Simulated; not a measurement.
ZrBrN (layers cut from the bulk crystal), computed twice by G0W0.

The cell holds 12 atoms: 4 Br, 4 Zr and 4 N. Cell: a = 3.635 Å, b = 3.635 Å, c = 55.800 Å, α = 90.0°, β = 90.0°, γ = 120.0°. It derives from ZrBrN. Regions: layer 1, 6 atoms (2 Br, 2 Zr and 2 N); layer 2, 6 atoms (2 Br, 2 Zr and 2 N). Vacuum lies along c.

```xyz
12
Lattice="3.6347 0.0000 0.0000 -1.8174 3.1478 0.0000 0.0000 0.0000 55.8000" Properties=species:S:1:pos:R:3
Br    1.4955    1.2351   19.7397
Zr    3.3128    0.1858   21.7240
N    -0.3219    2.2843   22.1561
N     3.3128    0.1858   23.8894
Zr   -0.3219    2.2843   24.3213
Br    1.4955    1.2351   26.2988
Br    3.3128    0.1858   29.5012
Zr   -0.3219    2.2843   31.4787
N     1.4955    1.2351   31.9106
N    -0.3219    2.2843   33.6439
Zr    1.4955    1.2351   34.0760
Br    3.3128    0.1858   36.0603
```

The structure was relaxed with PBE-D3(BJ). The runs that relaxed it are not among those shown. PAW set soft_2, made with PBE.

The first (start PBE, 6×6×1 mesh, 437 empty bands, screening to 45 eV; 4 threads of Arm Neoverse V1, shared host) gave, on its mesh: starting gap 1.56 eV, G0W0 gap 2.59 eV, mean of 1 + 4πα/V (set by the cell height) 2.39, 7.3 min.

The second changes empty bands from 437 to 181 and screening cutoff (eV) from 45.0 to 25. What does it give?

It gave: starting gap 1.56 eV, G0W0 gap 2.76 eV, mean of 1 + 4πα/V (set by the cell height) 2.39, 3 min. The G0W0 gap moves by +0.16 eV, +0.00 eV from the start and +0.16 eV from the correction. Σc changes by +0.14 eV at the valence top and +0.30 eV at the conduction bottom, and Σx − Vxc between them by +0.00 eV.

Limits: not at the basis limit; coarse mesh for a sheet; no spin-orbit coupling.

[Paths, hosts, dates, memory and timing lines, banners, echoed tables and standing remarks are left out of the program output.]

[Logs are printed without paths, hosts, clocks, repeated set-up lines and the standing remarks that a program may print on its own settings, such as how far it seeks lower states.]

[Runs of the session that timed out or met a known fault of the program may be left out.]

[Cells called generated may have been cut or substituted from an entry of the Crystallography Open Database or the Materials Project.]

[Hosts, paths, dates, database ids (printed as entryN), source tags and the programs' standing remarks are cut or masked in the printed files.]
